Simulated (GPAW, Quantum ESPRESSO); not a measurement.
# Ti L₃ ELNES/XANES of TiS2 (P-3m1) from DFT, part 3 of 5

Do two independent programs agree on the Ti L₃ edge of TiS2 (P-3m1)? The same cell and functional are run with XSpectra and with GPAW.

Quantum ESPRESSO 7.5 and GPAW 26.7.0; core-hole supercells, plane-wave PAW LDA.

So far. Step 2 (The field without a hole (Quantum ESPRESSO)): The mesh shows no gap, so the system is treated as a metal and the core electron is put at the Fermi level (neutral cell). Step 3 (Spectrum without a core hole, Ti atom 1 (Quantum …): Main maxima below 30 eV (height): 1.6 eV (5.14), 3.3 eV (3.64) and 9.5 eV (0.78). At an L edge the dipole rule selects empty d (and weakly s) states on the absorber, and the strong line at the onset measures the empty part of its d band.

The database entry behind the starting cell is an old determination (1949), so it need not match the best structure at ambient conditions.

## (8) Spectrum with XCH, Ti atom 1 (Quantum ESPRESSO)

Level of this step: X-ray absorption near-edge structure, plane-wave PAW LDA, one-electron final states by a Lanczos continued fraction (Quantum ESPRESSO).

The Lanczos recursion gives the spectrum without computing empty bands; each polarisation needs a run of its own on the full k mesh. xe0 is set between filled and empty states, and states below it are cut, here at the Fermi level, which holds the excited electron. The file of filecore holds the core orbital, taken from the hole-free data set.

xspectra.in reads:

```
&input_xspectra
   calculation='xanes_dipole', edge='L3'
   prefix='x', outdir='tmp', xiabs=1, xe0=5.9105
   xonly_plot=.false., x_save_file='xanes.sav'
   xniter=3000, xcheck_conv=20, xerror=0.005
   xcoordcrys=.false., xepsilon(1)=1, xepsilon(2)=0, xepsilon(3)=0
/
&plot
   xnepoint=413, xemin=-10, xemax=45, terminator=.true., cut_occ_states=.true.
   xgamma=0.4
/
&pseudos
   filecore='../Ti.wfc'
/
&cut_occ
   cut_desmooth=0.1, cut_stepl=0.05, cut_stepu=0.05, cut_ierror=1e-5
/
6 6 6 0 0 0
```

xspectra_1.in, as its differences from xspectra.in of step 8:

```diff
@@ -5,3 +5,3 @@
    xniter=3000, xcheck_conv=20, xerror=0.005
-   xcoordcrys=.false., xepsilon(1)=1, xepsilon(2)=0, xepsilon(3)=0
+   xcoordcrys=.false., xepsilon(1)=0, xepsilon(2)=1, xepsilon(3)=0
 /
```

xspectra_2.in, as its differences from xspectra_1.in of step 8:

```diff
@@ -5,3 +5,3 @@
    xniter=3000, xcheck_conv=20, xerror=0.005
-   xcoordcrys=.false., xepsilon(1)=0, xepsilon(2)=1, xepsilon(3)=0
+   xcoordcrys=.false., xepsilon(1)=0, xepsilon(2)=0, xepsilon(3)=1
 /
```

Command:

```console
$ OMP_NUM_THREADS=1 mpirun --oversubscribe --bind-to none -np 4 xspectra.x -nk 4 -in xspectra.in > xspectra.out
```

Numbers of over 12 decimals in the logs are rounded to 6 here.

Log:

```text
     [... banner and references ...]
Reading input_file

     calculation: xanes_dipole

     xepsilon  [cartesian coordinates]:   1.000000   0.000000   0.000000

     xonly_plot: FALSE
        => complete calculation: Lanczos + spectrum plot

     filecore (core-wavefunction file): ../Ti.wfc

     main plot parameters:
        cut_occ_states: TRUE
        gamma_mode:  constant
        -> using xgamma [eV]:  0.40
        xemin [eV]: -10.00
        xemax [eV]:  45.00
        xnepoint:  413
        xe0 [eV]:   5.910500 (energy zero read in input file)

     WARNING: variable ef_r is obsolete

                      Reading SCF save directory: x.save

     tmp/x.save/

     Exchange-correlation= PZ
                           (   1   1   0   0   0   0   0)

     G-vector sticks info

                           Getting the Fermi energy

     From SCF save directory:
        ehomo [eV]:    6.2741 (highest occupied level)
        elumo [eV]:    6.2776 (lowest occupied level)
        ef    [eV]:    6.2741

     -> ef (in eV) will be written in x_save_file

                           Energy zero of the spectrum

     -> ef will NOT be used as energy zero of the spectrum
       (because xe0 read in input file)

     G-vector sticks info

     bravais-lattice index     =            0
     lattice parameter (alat)  =      12.5457  a.u.
     unit-cell volume          =    1549.8833 (a.u.)^3
     number of atoms/cell      =           12
     number of atomic types    =            3
     number of electrons       =        65.00
     number of Kohn-Sham states=           40
     kinetic-energy cutoff     =      40.0000  Ry
     charge density cutoff     =     330.0000  Ry
     Exchange-correlation= PZ
                           (   1   1   0   0   0   0   0)

     celldm(1)=  12.545671  celldm(2)=   0.000000  celldm(3)=   0.000000
     celldm(4)=   0.000000  celldm(5)=   0.000000  celldm(6)=   0.000000

     crystal axes: (cart. coord. in units of alat)
               a(1) = (  -0.513942   0.000000  -0.857825 )
               a(2) = (   0.513942   0.000000  -0.857825 )
               a(3) = (   0.513942  -0.890173   0.000000 )

     reciprocal axes: (cart. coord. in units 2 pi/alat)
               b(1) = ( -0.972873 -0.561688 -0.582869 )
               b(2) = (  0.972873  0.561688 -0.582869 )
               b(3) = (  0.000000 -1.123377 -0.000000 )

     PseudoPot. #1 for Ti:     Pseudo is Projector augmented-wave + core cor, Zval =  5.0

     PseudoPot. #2 for Ti:     Pseudo is Projector augmented-wave + core cor, Zval =  4.0

     ../pp/S.lda-nl-kjpaw.UPF
     Pseudo is Projector augmented-wave + core cor, Zval =  6.0
     Shape of augmentation charge: PSQ
     Using radial grid of 1151 points,  4 beta functions with:
                l(1) =   0
                l(2) =   0
                l(3) =   1
                l(4) =   1
     Q(r) pseudized with 0 coefficients

     atomic species   valence    mass     pseudopotential
     Ti0               5.00     1.00000     Ti( 1.00)
     Ti                4.00     1.00000     Ti( 1.00)
     S                 6.00     1.00000     S ( 1.00)

      4 Sym. Ops., with inversion, found

   Cartesian axes

     site n.     atom                  positions (alat units)
         1        Ti0    tau(   1) = (   0.0000000   0.0000000   0.0000000  )
         2        Ti     tau(   2) = (   0.2569709  -0.4450867   0.0000000  )
         3        Ti     tau(   3) = (   0.0000000   0.0000000  -0.8578250  )
         4        Ti     tau(   4) = (   0.2569709  -0.4450867  -0.8578250  )
         5        S      tau(   5) = (   0.7709128  -0.7418112  -1.0722813  )
         6        S      tau(   6) = (   0.5139419  -0.2967245  -1.0722813  )
         7        S      tau(   7) = (   0.2569709  -0.7418112  -1.0722813  )
         8        S      tau(   8) = (  -0.0000000  -0.2967245  -1.0722813  )
         9        S      tau(   9) = (   0.0000000  -0.5934490  -0.6433688  )
        10        S      tau(  10) = (  -0.2569709  -0.1483622  -0.6433688  )
        11        S      tau(  11) = (   0.5139419  -0.5934490  -0.6433688  )
        12        S      tau(  12) = (   0.2569709  -0.1483622  -0.6433688  )

     number of k points=   216  Marzari-Vanderbilt smearing, width (Ry)=  0.0150

     Number of k-points >= 100: set verbosity='high' to print them.

     Dense  grid:   156903 G-vectors     FFT dimensions: (  75,  75,  75)

     Smooth grid:    52983 G-vectors     FFT dimensions: (  54,  54,  54)

     The potential is recalculated from file :
     tmp/x.save/charge-density

     Starting wfcs are   68 atomic wfcs
     Checking if some PAW data can be deallocated...

               Reading core wavefunction file for the absorbing atom

     ../Ti.wfc successfully read

                              Attributing the PAW radii
                     for the absorbing atom [units: Bohr radius]

        PAW proj 1: r_paw(l= 0)= 4.12  (1.5*r_cut)
        PAW proj 2: r_paw(l= 0)= 4.12  (1.5*r_cut)
        PAW proj 3: r_paw(l= 1)= 4.12  (1.5*r_cut)
        PAW proj 4: r_paw(l= 1)= 4.12  (1.5*r_cut)
        PAW proj 5: r_paw(l= 2)= 3.45  (1.5*r_cut)
        PAW proj 6: r_paw(l= 2)= 3.45  (1.5*r_cut)

        NB: The calculation will not necessary use all these r_paw values.
            - For a edge in the electric-dipole approximation,
              only the r_paw(l=1) values are used.
            - For a K edge in the electric-quadrupole approximation,
              only the r_paw(l=2) values are used.

            - For a L2 or L3 edge in the electric-quadrupole approximation,

              all projectors (s, p and d) are used.

                          Starting XANES calculation
                     in the electric dipole approximation
     Method of calculation based on the Lanczos recursion algorithm
        - STEP 1: Construction of a kpoint-dependent Lanczos basis,
          in which the Hamiltonian is tridiagonal (each 'iter'
          corresponds to the calculation of one more Lanczos vector)
        - STEP 2: Calculation of the cross-section as a continued fraction
          averaged over the k-points.

     ... Begin STEP 1 ...

        Radial transition matrix element(s) used in the calculation of the
        initial vector of the Lanczos basis (|tilde{phi}_abs> normalized)
l =  2    Radial matrix element proj. ( 1)=    0.25747043
l =  2    Radial matrix element proj. ( 2)=    0.16835754
l =  0    Radial matrix element proj. ( 1)=    0.02274160
l =  0    Radial matrix element proj. ( 2)=    0.03425276
NB: the    54 k-point are not all listed below because npool=  4

               Lanczos Number                 1  of            4

        |-------------------------------------------------------------
        ! k-point #     1:  ( 0.0000,  0.0000, -0.0000),  0.0093,   1
        |-------------------------------------------------------------
        |   Norm of the initial Lanczos vector: 0.16930152E+00
        |   Estimated error at iter     20:   1.00901674
        |   Estimated error at iter     40:   0.32906066
        |   Estimated error at iter     60:   0.14310743
        |   Estimated error at iter     80:   0.16667727
        |   Estimated error at iter    100:   0.15086751
[...]
!   => CONVERGED at iter    360 with error=  0.00356152
        |-------------------------------------------------------------
        ! k-point #     2:  ( 0.0000, -0.1872, -0.0000),  0.0093,   1
        |-------------------------------------------------------------
        |   Norm of the initial Lanczos vector: 0.16930820E+00
[...]
|   Estimated error at iter    340:   0.00809117
        |   Estimated error at iter    360:   0.00538958
        |   Estimated error at iter    380:   0.01063724
        !   => CONVERGED at iter    400 with error=  0.00281024
        |-------------------------------------------------------------
     [... 213 further k-points ...]
        ! k-point #    54:  ( 0.1621, -0.8425, -0.2914),  0.0093,   1
        |-------------------------------------------------------------
        |   Norm of the initial Lanczos vector: 0.16930411E+00

     Results of STEP 1 successfully written in x_save_file
     x_save_file name:
     ->  xanes.sav
     x_save_file version:  2

     ... End STEP 1 ...

     ... Begin STEP 2 ...

     The spectrum is calculated using the following parameters:
        xe0 [eV]:    5.9105
        the occupied states are elimintate from the spectrum
        xemin [eV]: -10.00
        xemax [eV]:  45.00
        xnepoint:  413
        constant broadening parameter [eV]:    0.400
        Core level energy [eV]:  -453.8
         (from electron binding energy of neutral atoms in X-ray data booklet)

     Cross-section successfully written in xanes.dat

     ... End STEP 2 ...

                                END JOB XSpectra
```

Wall time 27 min (4 MPI ranks of Arm Neoverse V1, shared host); peak memory 0.21 GiB.

The Ti L₃ spectrum, Ti atom 1, excited-electron core hole (neutral cell) (energy from the energy zero of the input (xe0, at the border of filled and empty states); intensity scaled to a mean of 1 over the first 20 eV; the points at xe0, where the cut of filled states can leave a spike, are interpolated; polarised curves are means over the symmetry-equivalent atoms):

| E (eV) | isotropic | ε ⊥ c | ε ∥ c |
| --- | --- | --- | --- |
| -2.0 | 0.26 | 0.27 | 0.26 |
| -1.5 | 0.40 | 0.40 | 0.39 |
| -1.0 | 0.69 | 0.69 | 0.68 |
| -0.5 | 1.50 | 1.49 | 1.50 |
| 0.0 | 4.15 | 4.16 | 4.13 |
| 0.5 | 5.54 | 5.73 | 5.16 |
| 1.0 | 4.31 | 4.77 | 3.39 |
| 1.5 | 3.32 | 3.37 | 3.21 |
| 2.0 | 3.25 | 3.08 | 3.60 |
| 2.5 | 4.17 | 3.88 | 4.74 |
| 3.0 | 2.49 | 2.36 | 2.76 |
| 3.5 | 1.20 | 1.17 | 1.26 |
| 4.0 | 0.68 | 0.67 | 0.71 |
| 4.5 | 0.39 | 0.38 | 0.40 |
| 5.0 | 0.26 | 0.26 | 0.27 |
| 5.5 | 0.21 | 0.21 | 0.21 |
| 6.0 | 0.21 | 0.21 | 0.20 |
| 6.5 | 0.25 | 0.27 | 0.22 |
| 7.0 | 0.33 | 0.36 | 0.28 |
| 7.5 | 0.41 | 0.43 | 0.35 |
| 8.0 | 0.50 | 0.53 | 0.44 |
| 8.5 | 0.56 | 0.59 | 0.51 |
| 9.0 | 0.63 | 0.66 | 0.57 |
| 9.5 | 0.74 | 0.76 | 0.70 |
| 10.0 | 0.58 | 0.57 | 0.60 |
| 10.5 | 0.55 | 0.52 | 0.61 |
| 11.0 | 0.51 | 0.49 | 0.55 |
| 11.5 | 0.53 | 0.52 | 0.56 |
| 12.0 | 0.53 | 0.52 | 0.54 |
| 12.5 | 0.42 | 0.43 | 0.42 |
| 13.0 | 0.38 | 0.40 | 0.35 |
| 13.5 | 0.36 | 0.37 | 0.33 |
| 14.0 | 0.31 | 0.32 | 0.30 |
| 14.5 | 0.29 | 0.29 | 0.28 |
| 15.0 | 0.29 | 0.30 | 0.28 |
| 15.5 | 0.31 | 0.31 | 0.30 |
| 16.0 | 0.31 | 0.31 | 0.32 |
| 16.5 | 0.31 | 0.30 | 0.32 |
| 17.0 | 0.31 | 0.30 | 0.34 |
| 17.5 | 0.32 | 0.31 | 0.33 |
| 18.0 | 0.31 | 0.31 | 0.29 |
| 18.5 | 0.32 | 0.33 | 0.30 |
| 19.0 | 0.32 | 0.32 | 0.32 |
| 19.5 | 0.32 | 0.32 | 0.32 |
| 20.0 | 0.36 | 0.35 | 0.37 |
| 20.5 | 0.41 | 0.39 | 0.45 |
| 21.0 | 0.44 | 0.42 | 0.47 |
| 21.5 | 0.44 | 0.43 | 0.47 |
| 22.0 | 0.42 | 0.41 | 0.44 |
| 22.5 | 0.46 | 0.46 | 0.46 |
| 23.0 | 0.47 | 0.48 | 0.44 |
| 23.5 | 0.43 | 0.46 | 0.39 |
| 24.0 | 0.40 | 0.42 | 0.37 |
| 24.5 | 0.38 | 0.38 | 0.37 |
| 25.0 | 0.42 | 0.41 | 0.43 |
| 25.5 | 0.43 | 0.44 | 0.43 |
| 26.0 | 0.43 | 0.44 | 0.42 |
| 26.5 | 0.48 | 0.49 | 0.47 |
| 27.0 | 0.52 | 0.52 | 0.52 |
| 27.5 | 0.51 | 0.52 | 0.50 |
| 28.0 | 0.52 | 0.54 | 0.48 |
| 28.5 | 0.50 | 0.52 | 0.46 |
| 29.0 | 0.45 | 0.45 | 0.46 |
| 29.5 | 0.46 | 0.45 | 0.49 |
| 30.0 | 0.46 | 0.44 | 0.50 |
| 30.5 | 0.42 | 0.40 | 0.46 |
| 31.0 | 0.40 | 0.38 | 0.44 |
| 31.5 | 0.40 | 0.39 | 0.44 |
| 32.0 | 0.43 | 0.42 | 0.46 |

Main maxima below 30 eV (height): 0.4 eV (5.81), 2.4 eV (4.18), 9.5 eV (0.74) and 27.1 eV (0.52). 

The total-energy difference is 456.11 eV. Two terms are added: -1.48 eV, since the hole is spin-paired here and a spin-polarised one costs that much less in the free atom (computed apart); −2.13 eV, a third of the tabulated L₂–L₃ splitting, since the scalar-relativistic hole is their mean. The photon energy is then 452.50 eV. The tabulated edge of the element is 453.8 eV. The functional leaves an error of a few eV in such absolute values.

## (9) Another broadening

The final state's lifetime shortens with energy, so measured features broaden above the edge; the saved Lanczos coefficients are redrawn with a width that grows.

xspectra_plot.in reads:

```
&input_xspectra
   calculation='xanes_dipole', edge='L3'
   prefix='x', outdir='tmp', xiabs=1, xe0=5.9105
   xonly_plot=.true., x_save_file='xanes.sav'
   xniter=3000, xcheck_conv=20, xerror=0.005
   xcoordcrys=.false., xepsilon(1)=1, xepsilon(2)=0, xepsilon(3)=0
/
&plot
   xnepoint=413, xemin=-10, xemax=45, terminator=.true., cut_occ_states=.true.
   gamma_mode='variable', gamma_energy(1)=4, gamma_energy(2)=25, gamma_value(1)=0.3, gamma_value(2)=2.5
/
&pseudos
   filecore='../Ti.wfc'
/
&cut_occ
   cut_desmooth=0.1, cut_stepl=0.05, cut_stepu=0.05, cut_ierror=1e-5
/
6 6 6 0 0 0
```

Command:

```console
$ OMP_NUM_THREADS=1 xspectra.x -in xspectra_plot.in > xspectra_plot.out
```

Log:

```text
     [... banner and references ...]
Reading input_file
     -------------------------------------------------------------------------

     calculation: xanes_dipole

     xonly_plot: TRUE
        => only the spectrum plot

     main plot parameters:
        cut_occ_states: TRUE
        gamma_mode:  variable
        -> first, constant up to point ( 4.00, 0.30) [eV]
        -> then, linear up to point (25.00, 2.50) [eV]
        -> finally, constant up to xemax
        xemin [eV]: -10.00
        xemax [eV]:  45.00
        xnepoint:  413
[...]
xemin [eV]: -10.00
        xemax [eV]:  45.00
        xnepoint:  413
        energy-dependent broadening parameter:
         -> first, constant up to point ( 4.00, 0.30) [eV]
         -> then, linear up to point (25.00, 2.50) [eV]
         -> finally, constant up to xemax
        Core level energy [eV]:  -453.8
         (from electron binding energy of neutral atoms in X-ray data booklet)

     Cross-section successfully written in xanes.dat

     -------------------------------------------------------------------------
                                END JOB XSpectra
     -------------------------------------------------------------------------
[key lines of the parts left out:]
Fermi level [eV]:   6.2741
```

The job ended after 26 s (1 MPI rank; peak memory 0.07 GiB).

With a Lorentzian half width 0.3 eV up to 4 eV, rising linearly to 2.5 eV at 25 eV, the maxima are 0.3 eV (6.51), 2.5 eV (4.49) and 9.4 eV (0.60).

## (10) The field without a hole (GPAW)

The second program starts from its own ground state, on the same cell and functional.

scf.py reads:

```python
import numpy as np
from ase import Atoms
from ase.parallel import parprint, paropen
from gpaw import GPAW, PW, FermiDirac, Mixer, MixerDif, setup_paths
from gpaw.test import gen
setup_paths.insert(0, '.')
gen('Ti', name='nch2p', xcname='LDA', corehole=(2, 1, 0), write_xml=True)
from gpaw.mpi import world
world.barrier()

atoms = Atoms('TiS2',
    cell=[[3.412, 0, 0],
     [-1.706, 2.95487868, 0],
     [0, 0, 5.695]],
    scaled_positions=[[0, 0, 0],
     [0.66666667, 0.33333333, 0.75],
     [0.33333333, 0.66666667, 0.25]],
    pbc=True)
atoms.calc = calc = GPAW(legacy_gpaw=True, mode=PW(500, force_complex_dtype=True), xc='LDA', setups={0: 'nch2p'},
    kpts={'size': (8, 8, 5), 'gamma': True}, occupations=FermiDirac(0.05),
    charge=0, mixer=Mixer(0.1, 5, 50), maxiter=150,
    convergence={'density': 0.0001, 'eigenstates': 1e-6}, txt='scf.txt')
energy = atoms.get_potential_energy() + calc.get_reference_energy()
ef = calc.get_fermi_level()
out = dict(energy=energy, fermi=ef, forces=atoms.get_forces().tolist())
parprint(f'all-electron energy {energy:.4f} eV, Fermi level {ef:.4f} eV')
ev = np.array([[calc.get_eigenvalues(k, s) for k in range(len(calc.get_ibz_k_points()))] for s in range(calc.get_number_of_spins())])
out['homo'], out['lumo'], out['counts'] = ev[ev < ef].max(), ev[ev > ef].min(), sorted(set((ev < ef).sum((0, 2)).tolist()))
out['filled'] = (ev[:, 0] < ef).sum(1).tolist()
import json
with paropen('out.json', 'w') as f:
    json.dump(out, f)
```

Command:

```console
$ OMP_NUM_THREADS=1 mpirun -n 4 gpaw python scf.py
```

Log:

```text
Input parameters:
  convergence: {density: 0.0001,
                eigenstates: 1e-06}
  kpts: {gamma: True,
         size: (8, 8, 5)}
  maxiter: 150
  mixer: {backend: pulay,
          beta: 0.1,
          method: separate,
          nmaxold: 5,
          weight: 50}
  mode: {ecut: 500.0,
         force_complex_dtype: True,
         name: pw}
  occupations: {fixmagmom: False,
                name: fermi-dirac,
[...]
4s(2) :    -0.168799     0.990650
3p(6) :    -1.425558     0.436626
4p(0) :    -0.056429     0.981035
3d(2) :    -0.164024     0.588737
*d    :     0.835976
--------------------------------

Diagonalizing with gridspacing h=0.050

state   all-electron     PAW
-------------------------------
3s:      -2.287902    -2.288205
3p:      -1.425558    -1.426242
3d:      -0.164024    -0.164519
*f:                    0.065395
-------------------------------
all-electron energy -44843.9412 eV, Fermi level 5.5994 eV
[key lines of the parts left out:]
Converged after 13 iterations.
Dipole moment: (-0.000000, 0.000000, -0.000000) |e|*Ang
Free energy:    -20.827754
Fermi level: 5.59940
```

The mesh shows no gap, so the system is treated as a metal and the core electron is put at the Fermi level (neutral cell).

(Continued in part 4 of 5.)

[Banner, clock and machine lines of the logs are left out without a mark of their own.]

[Logs are printed without paths, hosts, clocks, repeated set-up lines and the standing remarks that a program may print on its own settings, such as how far it seeks lower states.]

[Hosts, paths, dates, database ids (printed as entryN), source tags and the programs' standing remarks are cut or masked in the printed files.]

[Lists of maxima count a maximum above −3 eV only where it reaches 4 % of the highest in the window and stands out from its surroundings by 2 % of it (1.5 % where it reaches 55 %); shoulders and weaker maxima are passed over, and of the rest the first, up to two pre-edge ones and the few strongest are named.]
